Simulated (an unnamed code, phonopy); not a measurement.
# BeS: energy less the reference against volume, fitted and tested on a withheld row

The database entry behind the starting cell differs from later determinations by our own check (0.1 to 0.3 % short, probably kX units), so it need not match the best structure at ambient conditions.

System: BeS, 1 Be and 1 S in the cell, space group F-43m. From the study “BeS (F-43m): a volume series of phonon spectra”.

Method: DFT LDA, scalar-relativistic, plane waves, PAW (unnamed code). Settings shared by all rows: cutoff 420 eV.

Computed values, one withheld:

```
volume (Å³/atom)  energy less the reference (meV/atom)
          13.379                                  4.14
          13.586                                  1.01
          13.793                                  0.00
              14                                  0.97
          14.207                                  3.78
          14.483                                     ?
```

**Question.** Fit the rows given and predict the energy less the reference at volume = 14.483 Å³/atom.

**Law.** Energy against volume follows the Birch–Murnaghan form, which is a polynomial in the Eulerian strain: second order (which fixes B′ at 4), a parabola in t = (V/14)^(−2/3) − 1. In symbols, E = c0 + c1 t + c2 t², with energy less the reference in meV/atom.

**Fit.** Least squares on 5 rows gives c0 = 0.97278, c1 = -193.923 and c2 = 9675.08.

```
volume (Å³/atom)           t  computed    fit  computed − fit
          13.379    0.030709      4.14  4.142          -0.002
          13.586    0.020213      1.01  1.006           0.004
          13.793   0.0099802      0.00  0.001          -0.001
              14           0      0.97  0.973          -0.003
          14.207  -0.0097373      3.78  3.778           0.002
```

The slope vanishes at t = 0.01002, so the minimum lies at V = 14 × (1 + t)^(−3/2) = 13.79 Å³/atom. There B = V d²E/dV² = (4/9)(1 + t)² (d²E/dt²) / V = 102 GPa.

**Prediction.** At volume = 14.483 Å³/atom, t = -0.022358, so the law predicts 10.145 meV/atom. The computed value is 10.18 meV/atom, 0.035 above the prediction. The row lies beyond the fitted rows, so this is an extrapolation. The miss is 14 times the rms residual of the fit, 0.002.

Measured cost of this study's runs, whether or not they are used above (unnamed code, LDA, BeS, 2 atoms, cutoff 420 eV), all on 4 threads of Arm Neoverse V2, shared host:

| run | k-mesh | q-mesh | runs | wall time |
| --- | --- | --- | --- | --- |
| SCF | 6×6×6 | – | 1 | 0.78 s |
| cell relaxation | 8×8×8 | – | 2 | 0.55 to 1.2 s each |
| DFPT phonons | 8×8×8 | 4×4×4 | 6 | 17 to 18 s each |
| SCF | 8×8×8 | – | 5 | 0.29 to 0.75 s each |

[Logs are printed without paths, hosts, clocks, repeated set-up lines and the standing remarks that a program may print on its own settings, such as how far it seeks lower states.]

[Hosts, paths, dates, database ids (printed as entryN), source tags and the programs' standing remarks are cut or masked in the printed files.]

[A step with changed settings may run another functional than the one named; its input shows which.]
